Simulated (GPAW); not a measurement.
# P K edge of SnP (I4mm): cell size and cost

How large a supercell does the P K edge of SnP (I4mm) need, and what does it cost? The absorber has 1 Sn at 2.55 Å and 4 Sn at 2.74 Å (distorted square pyramidal, site symmetry 4mm).

The runs were made apart and are set side by side; the one with the holes farthest apart serves as the reference. All curves get a further Gaussian of 1.5 eV full width, so that line shapes and meshes matter less.

**1. Cost and result by level**

| run | hole distance (Å) | k mesh | core time | raw zero (eV) | zero less the added terms (eV) | r.m.s. from the reference after the best shift (%) |
| --- | --- | --- | --- | --- | --- | --- |
| GPAW LDA, 8 atoms | 5.4 | 6×6×6 | 12 min | 2146.4 | 2130.6 | 8 |
| GPAW LDA, 12 atoms | 6.8 | 6×6×5 | 41 min | 2146.4 | 2130.5 | - |

Times are from shared hosts. The zero: total-energy differences, less 15.8 eV, the free-atom term for the hole's spin; LDA puts this hole about 8 eV below PBE, itself good to a few eV.

| E (eV) | GPAW LDA, 8 atoms | GPAW LDA, 12 atoms |
| --- | --- | --- |
| -2.00 | 0.00 | 0.01 |
| -1.25 | 0.05 | 0.07 |
| -0.50 | 0.22 | 0.35 |
| 0.25 | 0.51 | 0.78 |
| 1.00 | 0.83 | 0.99 |
| 1.75 | 1.34 | 1.29 |
| 2.50 | 1.88 | 1.80 |
| 3.25 | 2.15 | 2.04 |
| 4.00 | 2.11 | 1.96 |
| 4.75 | 1.77 | 1.65 |
| 5.50 | 1.43 | 1.35 |
| 6.25 | 1.17 | 1.15 |
| 7.00 | 0.91 | 0.97 |
| 7.75 | 0.67 | 0.77 |
| 8.50 | 0.51 | 0.60 |
| 9.25 | 0.46 | 0.53 |
| 10.00 | 0.52 | 0.55 |
| 10.75 | 0.64 | 0.62 |
| 11.50 | 0.77 | 0.72 |
| 12.25 | 0.84 | 0.78 |
| 13.00 | 0.84 | 0.81 |
| 13.75 | 0.83 | 0.81 |
| 14.50 | 0.84 | 0.82 |
| 15.25 | 0.86 | 0.84 |
| 16.00 | 0.85 | 0.84 |
| 16.75 | 0.82 | 0.82 |
| 17.50 | 0.79 | 0.80 |
| 18.25 | 0.78 | 0.78 |
| 19.00 | 0.79 | 0.78 |
| 19.75 | 0.81 | 0.78 |
| 20.50 | 0.84 | 0.81 |
| 21.25 | 0.87 | 0.85 |
| 22.00 | 0.92 | 0.91 |
| 22.75 | 0.97 | 0.97 |
| 23.50 | 1.03 | 1.04 |
| 24.25 | 1.08 | 1.08 |
| 25.00 | 1.09 | 1.08 |
| 25.75 | 1.06 | 1.05 |
| 26.50 | 1.00 | 0.99 |
| 27.25 | 0.92 | 0.92 |
| 28.00 | 0.87 | 0.87 |
| 28.75 | 0.86 | 0.85 |
| 29.50 | 0.87 | 0.86 |

**2. Reading**

The smallest cell differs from the reference by 8 % r.m.s. after a shift of 0.0 eV at 0.29 of its cost, so it already gives the shape. Its highest intensity below 16 eV lies at 3.5 eV against 3.4 eV. Whether the reference itself is converged wasn't tested.

 Lifetime broadening is put in by hand, and intensities beyond about 20 eV depend on it. An odd electron count makes a spin-paired run metallic (right for a metal, not for a magnetic or distorted insulator) in SnP (I4mm) and SnP (I4mm). Some cells keep the holes under 6.5 Å apart, so shapes are probably not fully converged. The structures are entries of the Crystallography Open Database, used as given.

Measured cost of this study's runs, whether or not they are used above (GPAW, LDA, SnP), all on 4 MPI ranks of Arm Neoverse V2, shared host:

| run | atoms | k-mesh | cutoff | spectrum's k-mesh | empty bands | core hole | wall time |
| --- | --- | --- | --- | --- | --- | --- | --- |
| SCF | 2 | 9×9×9 | 430 eV | – | – | – | 5 s |
| SCF | 12 | 5×5×4 | 430 eV | – | – | – | 86 s |
| core-level spectrum | 12 | 5×5×4 | 430 eV | 6×6×5 | 159 | XCH | 10 min |
| SCF | 2 | 9×9×9 | 500 eV | – | – | – | 8.1 s |
| SCF | 8 | 5×5×5 | 500 eV | – | – | – | 34 s |
| core-level spectrum | 8 | 5×5×5 | 500 eV | 6×6×6 | 107 | XCH | 2.9 min |

[Hosts, paths, dates, database ids (printed as entryN), source tags and the programs' standing remarks are cut or masked in the printed files.]
